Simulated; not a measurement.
In doubt: one-shot GW on d or f shells is unsure, so the values of those runs are not to be relied on.

Related calculations, starting from GaCuSe2 (I-42d).

```xyz
8
Lattice="-2.8096 2.8096 5.5130 2.8096 -2.8096 5.5130 2.8096 2.8096 -5.5130" Properties=species:S:1:pos:R:3 pbc="T T T"
Ga    0.0000    0.0000    5.5130
Ga    2.8096    0.0000    2.7565
Cu    0.0000    0.0000    0.0000
Cu    0.0000    2.8096    2.7565
Se    1.4083    1.4048    1.3783
Se    1.4048    4.2108   -1.3783
Se    1.4013    1.4048    6.8913
Se    1.4048   -1.4013    4.1348
```

The cell and positions come from the Crystallography Open Database and are kept as given unless a step says otherwise.

Gaps on one mesh (4×4×4 mesh, 726 empty bands, screening to 150 eV, PAW set soft_1 files) as the start is changed. Program: an electronic-structure code.

```csv
run,U (eV),start gap (eV),G0W0 gap (eV)
PBE,0,0.232,0.694
"PBE+U(Ga-d,3)",3,0.235,0.698
"PBE+U(Ga-d,5)",5,0.237,0.701
```

**Question.** Fit the last column against U by a straight line and predict the withheld run, PBE+U(Ga-d,1) (U = 1). How good is the prediction?

Least squares: the means are x = 2.667 and y = 0.698 eV; Σ(x − x̄)(y − ȳ) = 0.01701 and Σ(x − x̄)² = 12.67, so the slope is 0.001343.

G0W0: 0.694 +0.00134 x eV, with an r.m.s. residual of 0.000 eV. It predicts 0.695 eV; the run gave 0.695 eV, a miss of +0.000 eV, 0 % of the range of the series. The prediction is good.

The slopes are 0.001 (start) and 0.001 (G0W0) eV per unit.

Limits: not at the basis limit; mesh may overstate the screening; d shell near the gap, gap tends to lie low; no spin-orbit coupling; coarse k mesh.

Measured cost of this study's runs, whether or not they are used above (G0W0, GaCuSe2, 8 atoms, k-mesh 4×4×4, cutoff 420 eV, 726 empty bands, screening cutoff 150 eV, contour deformation), all on 1 × NVIDIA H100 80GB HBM3 (shared by up to 6 runs) with 2 threads of AMD EPYC 7R13 (Zen 3), shared host:

| level | runs | wall time |
| --- | --- | --- |
| PBE | 1 | 1.8 min |
| PBE+U | 3 | 93 s to 2.4 min each |

[Paths, hosts, dates, memory and timing lines, banners, echoed tables and standing remarks are left out of the program output.]

[Logs are printed without paths, hosts, clocks, repeated set-up lines and the standing remarks that a program may print on its own settings, such as how far it seeks lower states.]

[Runs of the session that timed out or met a known fault of the program may be left out.]

[Cells called generated may have been cut or substituted from an entry of the Crystallography Open Database or the Materials Project.]

[Hosts, paths, dates, database ids (printed as entryN), source tags and the programs' standing remarks are cut or masked in the printed files.]
